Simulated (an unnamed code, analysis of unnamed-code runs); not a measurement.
# V_O-V_O (F2 centre) in Al2O3 (R-3c), charge 0, part 2 of 2

One charge state (0) of a complex in Al2O3 (R-3c), run in a cell of 80 host atoms with 2 O taken out.

unnamed code; plane-wave PAW DFT, LDA; relaxation and single points of a defect supercell.

So far: Set-up; Geometry, LDA.

### Step 3. Single point on the relaxed structure

Level of this step: plane-wave PAW DFT, LDA; single point of a neutral defect supercell on the structure relaxed with LDA (unnamed code).

This run also reports how far each state near the gap is spread, and the spin density at the nuclei.

The input, q0_M2.point/input.yaml:

```yaml
crystal:
  checkpoint: "../q0_M2.relax_smeared.run"
  host: checkpoint
basis:
  ecutwfc: 420
  xc_grid: 2
hamiltonian:
  xc: lda
kpoints:
  mp_grid: { grid: [1, 1, 1] }
magnetization:
  spin_polarized: true
  initial_magnetization: 2
  spin_locking: { lock_magnetization: hard }
scf:
  occupations: { method: fermi_dirac, width: 0.01 }
  max_iter: 60
output:
  forces: true
  eigenvalues: true
  charged_corrections:
    epsilon: [3.26, 3.26, 3.22]
    static_epsilon: [9.13, 9.13, 11.02]
    defect_position: [0.451464, 0.298536, 0.875]
  eigenstates: { localisation: true }
  populations: true
  efg: {}
  band_densities: [{ bands: [v1, v1] }, { bands: [c1, c1] }]
  write_density: true
  write_potential: true
  volumetric_format: npy
checkpoint:
  write: "../q0_M2.point.run"
  compress: false
  write_wavefunctions: false
  write_every: 100000
```

On the command line:

```
$ dft run input.yaml --threads 4 --pin off --max-ram 14131MiB --backend cpu --events-out ev --progress --plain --runs-dir out
```

Numbers of over 12 decimals in the logs are rounded to 6 here.

Log:

```text
[...]
crystal.checkpoint: the structure is that of <dir>, a `relax` run, at its step 7: its result, under lda at a charge of 0 e; 78 atoms read, 0 with a starting moment; no density is read with it (checkpoint.read); crystal.structure_sha256 for this input is
[...]
Crystal: 78 atoms, lattice volume = 665.870 Å³
Basis set: ecut = 420 eV, 12965 PW (Γ), exchange–correlation on 144×144×144 points (8 copies of the dense FFT grid, shifted against one another)
Bands: 265, of which v1, the nominal top of the filled ones, is band 186 counted from 1 (185 counted from 0)
Symmetry: 1 space group operations
[...]
k-points: 1
[...]
Starting moments: Σ|m| = 2 μB on 78 of 78 sites
[...]
SCF iter   1: F=—  HF=-42104.644283 eV  |F-HF|=—  |Δ(HF+E_count)|=         —  Δρ=5.88e-2 (↑5.70e-2 ↓5.88e-2)  dr2=8.50e1  dr2_m=1.67e-1  M=2.000 μB ∫|m|=2.009 μB  β_m=0.30  ethr=3.10e-3  ⟨swp⟩=6.0  Hψ=2287  notcnv=0  defer=102
[...]
SCF iter  10: F=-42076.462039 eV  HF=-42076.462039 eV  |F-HF|=4.00e-9  |Δ(HF+E_count)|=   1.36e-8  Δρ=8.42e-7 (↑8.03e-7 ↓8.42e-7)  dr2=1.38e-8  dr2_m=3.78e-10  M=2.000 μB ∫|m|=2.016 μB  ethr=2.69e-11  ⟨swp⟩=22.0  Hψ=4725  notcnv=0
SCF 1 converged in 10 iterations: F = -42076.462039 eV  dr2 = 1.38e-8
[...]
SCF converged after 10 iterations
Stability checked in part: among states of this total moment the steps that led to this state did not find it unstable. No probe was made; neither looks for a lower state of another moment (fixed_total_moment; see scf.lower_state_search)
Magnetization: 2.0000 μB (187.0000 up, 185.0000 down)
Absolute magnetization: 2.0181 μB (∫|ρ↑−ρ↓|, with the PAW one-centre terms)
[...]
Per-site moments (μB) at R_I (Å): [(0.000301438, 0.757817), (0.044967, 0.756801), (0.00030161, 0.757805), [... 75 left out ...]
Free energy (F): -42076.462039 eV
[...]
Internal energy: -42076.462039 eV  (E = F + TS)
E sigma→0 (E₀):  -42076.462039 eV
Fermi energy:    12.073492 (↑ 13.765835, ↓ 10.144014) eV
[...]
--- Forces (eV/Å), atoms counted from 1 ---
  atom   1  Al    -0.00006991     0.00002295    -0.00070219
  atom   2  Al     0.00081802     0.00277898     0.00048131
  [... 7 atoms left out ...]
  atom  10  Al     0.00357865     0.00117336    -0.00015605
  [... 1 atom left out ...]
  atom  12  Al     0.00384426     0.00015705     0.00007688
  [... 3 atoms left out ...]
  atom  16  O     -0.00135937     0.00075094    -0.00072721
  atom  17  O      0.00126393    -0.00080702    -0.00228086
  [... 19 atoms left out ...]
  atom  37  O     -0.00151009    -0.00096977     0.00101378
  atom  38  O     -0.00054468    -0.00036851     0.00037624
  [... 4 atoms left out ...]
  atom  43  Al    -0.00224488     0.00236324    -0.00076183
  [... 7 atoms left out ...]
  atom  51  Al    -0.00386932    -0.00199982     0.00147612
  [... 4 atoms left out ...]
  atom  56  O      0.00056860    -0.00002618     0.00194283
  [... 1 atom left out ...]
  atom  58  O      0.00181350    -0.00039452     0.00000017
  [... 20 atoms left out ...]
  max |Σ_I F_I| component: 7.49e-6 eV/Å
--- PAW observables at the nuclei: V_zz in 10²¹ V/m², potentials from the cell's mean, atoms counted from 1 ---
  [... 18 lines on atoms farther from the defect left out ...]
  atom  10  Al V_zz =    -1.688158   η = 0.6758   by run symmetry: allowed
            electrostatic potential = -1232.454851 V   contact ρ = 9980.856836 e/Å³   contact ρ_s (e/Å³): all electrons +1.233025, valence +1.270327
  [... 2 lines on atoms farther from the defect left out ...]
  atom  12  Al V_zz =    -1.686836   η = 0.6769   by run symmetry: allowed
[...]
atom  16  O  V_zz =    -4.416874   η = 0.8967   by run symmetry: allowed
[...]
atom  17  O  V_zz =    -4.242242   η = 0.6470   by run symmetry: allowed
[...]
atom  37  O  V_zz =    -4.417616   η = 0.8963   by run symmetry: allowed
[...]
atom  38  O  V_zz =    -3.476950   η = 0.3680   by run symmetry: allowed
[...]
atom  43  Al V_zz =    +2.241475   η = 0.4082   by run symmetry: allowed
[...]
atom  51  Al V_zz =    +2.243692   η = 0.4077   by run symmetry: allowed
[...]
atom  56  O  V_zz =    -4.240615   η = 0.6475   by run symmetry: allowed
[...]
atom  58  O  V_zz =    -3.589038   η = 0.2457   by run symmetry: allowed
[...]
--- Band table (eV) ---
[...]
--- Löwdin populations: 78 sites ---
  site symbol       q [e]    m [muB]
     0     Al      1.7429     0.0041
     1     Al      1.9861     0.3183
  [... 7 atoms left out ...]
     9     Al      2.0512     0.1865
  [... 1 atom left out ...]
    11     Al      2.0512     0.1865
  [... 3 atoms left out ...]
    15      O      6.7679     0.0221
    16      O      6.7757     0.0122
  [... 19 atoms left out ...]
    36      O      6.7679     0.0222
    37      O      6.7790     0.0239
  [... 4 atoms left out ...]
    42     Al      1.9158     0.1763
  [... 7 atoms left out ...]
    50     Al      1.9155     0.1765
  [... 4 atoms left out ...]
    55      O      6.7757     0.0122
  [... 1 atom left out ...]
    57      O      6.7719     0.0058
  [... 20 atoms left out ...]
  spilling = 0.008380 (of n_electrons = 372.000000)
--- Band densities, each state counted as filled ---
  window                                       electrons  max residual (eV)  cut levels
  bands: [v1, v1]                    1.000000 + 1.000000             1.4e-4           0
  bands: [c1, c1]                    1.000000 + 1.000000             1.7e-4           0
```

Elapsed: 22 s, on 4 threads of Arm Neoverse V1, shared host; peak memory 1.3 GiB.

From eigenstates.tsv, first k-point; energies on the run's zero. The participation number counts the atoms that a state is spread over, of 78; bands count from 0.

```
spin  band  energy (eV)  occupation  participation  largest share on  share
down   179        7.159        1.00           25.4                O9   0.07
down   180        7.172        1.00           33.5               O28   0.06
down   181        7.343        1.00           42.3               O29   0.04
down   182        7.348        1.00           45.1               O28   0.04
down   183        7.368        1.00           44.4               O63   0.05
down   184        9.321        1.00           11.5              Al10   0.16
down   185       10.967        0.00           12.8              Al51   0.12
down   186       13.758        0.00           26.9               Al2   0.09
down   187       14.597        0.00           40.3               Al2   0.08
down   188       14.785        0.00           14.4              Al43   0.14
down   189       14.817        0.00           15.4              Al12   0.14
  up   181        7.332        1.00           42.5               O29   0.04
  up   182        7.335        1.00           44.5               O28   0.04
  up   183        7.356        1.00           43.6               O63   0.05
  up   184        8.728        1.00           12.6              Al10   0.15
  up   185       10.196        1.00           13.3              Al43   0.12
  up   186       13.180        1.00           14.1               Al2   0.14
  up   187       14.352        0.00           41.6              Al72   0.07
  up   188       14.408        0.00           24.0              Al51   0.11
  up   189       14.458        0.00           14.4              Al12   0.14
  up   190       15.340        0.00           18.9              Al43   0.12
  up   191       15.665        0.00           22.6              Al12   0.10
```

Under LDA at the zone centre alone, the highest filled state is spin up, spread over 14 of 78 atoms, and the lowest empty one, 2.21 eV below it, is spin down, spread over 13 of 78 atoms.

Valence electrons by atom (Löwdin), nearest atoms first, with the excess over far atoms of the same element, which can also hold differences between inequivalent host sites (the log counts sites from 0):

```
atom  distance from the centre (Å)  electrons  excess
Al10                          1.48      2.051   0.308
Al12                          1.49      2.051   0.308
 O38                          2.21      6.779   0.003
Al51                          2.23      1.915   0.172
Al43                          2.23      1.916   0.172
 O56                          2.34      6.776   0.000
 O17                          2.34      6.776   0.000
 O58                          2.53      6.772  -0.004
```

The largest moments in the atoms' spheres: Al2 0.04, Al72 0.04, O8 0.03, O67 0.03, O54 0.02, O24 0.02 μB.

Isotropic hyperfine couplings from the contact spin densities (Fermi contact term with core polarisation, no dipolar part), the largest:

```
atom  isotope  distance from the centre (Å)  contact spin density (e/Å³)  A (MHz)
 Al2     27Al                          3.00                         3.66    315.9
Al72     27Al                          2.99                         3.66    315.8
Al10     27Al                          1.48                         1.23    106.5
Al12     27Al                          1.49                         1.23    106.3
Al51     27Al                          2.23                         1.14     98.3
Al43     27Al                          2.23                         1.14     98.2
  O8      17O                          4.17                        0.952    -42.8
 O67      17O                          4.16                        0.952    -42.7
 O35      17O                          3.70                        0.585    -26.3
  O9      17O                          3.70                        0.585    -26.3
```

Spin density in the ab plane at fractional z = 0.875, through the centre, with atoms of Al and O within 0.45 Å of it.

Ten even steps from '_' (-0.004 e/Å³) to '@' (0.090 e/Å³), each cell a mean:
```
__________________________________________________________
__________________________________________________________
__________________________________________________________
__________________________________________________________
__________________________________________________________
__________________________________________________________
__________________________________________________________
__________________________________________________________
__________________________________________________________
________..::..____________________________________________
________..--::..__________________________________________
__________..--++..________________________________________
____________..::..__....__________________________________
__________________..::--::..______________________________
________________..::++####==::..__________________________
__________________::**@@@@%%++--..________________________
__________________..==%%@@%%**==..________________________
____________________..==****++--::..______________________
____________________....------::::..______________________
________________________............______________________
__________________________________________________________
__________________________________________________________
__________________________________________________________
__________________________________________....____________
```
Columns run along a (10.2 Å), rows up along b (10.2 Å). Atoms in or near the plane, at fractional coordinates: Al at (0.43, 0.43), Al at (0.32, 0.32), O at (0.22, 0.03), Al at (0.43, 0.92), Al at (0.32, 0.82), O at (0.22, 0.53), Al at (0.93, 0.43), Al at (0.82, 0.32), O at (0.72, 0.03), Al at (0.92, 0.93), Al at (0.82, 0.83), O at (0.72, 0.53).

Valence density in the ab plane at fractional z = 0.875, through the centre, with atoms of Al and O within 0.45 Å of it. It is the smooth field of the valence electrons, not physical close to the nuclei.

Ten steps, logarithmic in the rise over the least value, from '0' (0.1 e/Å³) to '9' (6.5 e/Å³), each cell a mean:
```
21001478753101221003677642002
12111235543200012111245432100
12333222332222123333222222221
22345431012222222455421012222
21235543001222222345542002222
11023443201222110134443101222
00001222212221100001222112221
00011100012321000011100123321
10134431013443200234320023443
21146775212455310257763113554
31137998532345421258997422455
31015899742134321036999632234
21002578753101221013688642002
11111235543200012111345532100
12333222233321122333222322221
22345431012333222455421012222
21235543001232221345542002222
11013443200222211124442101222
00001222212221110001222122221
00011100013332101111100123321
10134431013443201244420024443
21136775212455311357763113554
31136998532345421258997422455
32014899852234321036999632234
```
Columns run along a (10.2 Å), rows up along b (10.2 Å). Atoms in or near the plane, at fractional coordinates: Al at (0.43, 0.43), Al at (0.32, 0.32), O at (0.22, 0.03), Al at (0.43, 0.92), Al at (0.32, 0.82), O at (0.22, 0.53), Al at (0.93, 0.43), Al at (0.82, 0.32), O at (0.72, 0.03), Al at (0.92, 0.93), Al at (0.82, 0.83), O at (0.72, 0.53).

Electrostatic potential energy in the ab plane at fractional z = 0.875, through the centre, with atoms of Al and O within 0.45 Å of it. With pseudopotentials it is smooth inside the atoms' cores, unlike the true potential.

Ten even steps from '0' (-27 eV) to '9' (13 eV), each cell a mean:
```
68999841276455579999722675554
47999887787555458999877886555
46899865567755457998755678654
67898864556787668988744557877
89998875554689889987864555789
99999987544579999999986444689
99999999765689999999998755789
99999999988889999999999988899
99999999999989999999999999899
99995248999888999984369999889
99994001787778999982004887778
89998200376446799996000575456
68999842376455579999621575554
47999887787556458999877886555
46899865568765457998755678654
67898864556887678888744557876
89998875565699999988864555789
99999987544589999999986444689
99999999865689999999998755789
99999999998889999999999988899
99999999999989999998999999889
99996348999888999973369998878
99995001787778999981004887778
89998200276446899996000675456
```
Columns run along a (10.2 Å; values clipped at the 3rd and 97th percentile), rows up along b (10.2 Å). Atoms in or near the plane, at fractional coordinates: Al at (0.43, 0.43), Al at (0.32, 0.32), O at (0.22, 0.03), Al at (0.43, 0.92), Al at (0.32, 0.82), O at (0.22, 0.53), Al at (0.93, 0.43), Al at (0.82, 0.32), O at (0.72, 0.03), Al at (0.92, 0.93), Al at (0.82, 0.83), O at (0.72, 0.53).

From the caveats of place-levels on the LDA run of this state at the zone centre alone, each cut to its opening words:

- charge 0 (2 μB): its only k-point is the zone centre, where a defect's energies can be off by tenths of an eV or more
- charge 0 (2 μB): its moments are held at its close (magnetization.spin_locking), by a field of 1.106 eV a Bohr magneton, and its energy and levels are of the state that this [...]

### Step 4. Summary of results

```
charge                                                                 : 0
total moment                                                           : 2.00 μB, locked in the input
energy over the lowest state of this charge, uncorrected               : 2.65 eV
energy gained in the first finished relaxation of this state as set up : 1.95 eV, from the randomly displaced start
largest displacement from the ideal sites                              : 0.07 Å
atoms nearest to the centre                                            : Al 1.48, Al 1.49, O 2.21, Al 2.23, Al 2.23, O 2.34, O 2.34 Å
highest filled state at the first k-point                              : spin up, spread over 14 of 78 atoms
lowest empty state at the first k-point                                : 2.21 eV below it, spin down, spread over 13 of 78 atoms
largest contact hyperfine coupling                                     : 316 MHz (27Al, Al2)
```

At charge 0 the cell relaxes by 1.95 eV from its start (a figure that depends in part on that start) in its first finished relaxation; after the last one (LDA) atoms stand up to 0.07 Å from the ideal sites; at the first k-point the highest filled state is spread over 14 of 78 atoms and the lowest empty one lies 2.21 eV below it. place-levels (LDA) holds charge 0 at 0 μB (lowest) and 2 μB (2.65 eV over the lowest), and puts (+1/0) at 3.05 eV above the valence top, with a gap of 6.42 eV. Another run of this charge, with another spin or start, lies 2.65 eV lower under LDA at the zone centre alone, so this is not the ground state. The energy fell by 1.953 eV from the randomly displaced start; against the sites as typed, Al43 ends farthest off, by 0.07 Å, once the mean shift is taken out. What this leaves open: sampling at the zone centre alone can move energies of charged and open-shell states by tenths of an eV or more in cells of this size; LDA makes the gap too small and tends to spread out bound carriers.

[Logs are printed without paths, hosts, clocks, repeated set-up lines and the standing remarks that a program may print on its own settings, such as how far it seeks lower states.]

[Hosts, paths, dates, database ids (printed as entryN), source tags and the programs' standing remarks are cut or masked in the printed files.]

[A defect's name tells the site on which it was built; relaxed atoms can leave that site.]

[For some hosts the program warned that the k-mesh of the response run may be too coarse for force constants and the static dielectric constant; such warnings are not shown here.]
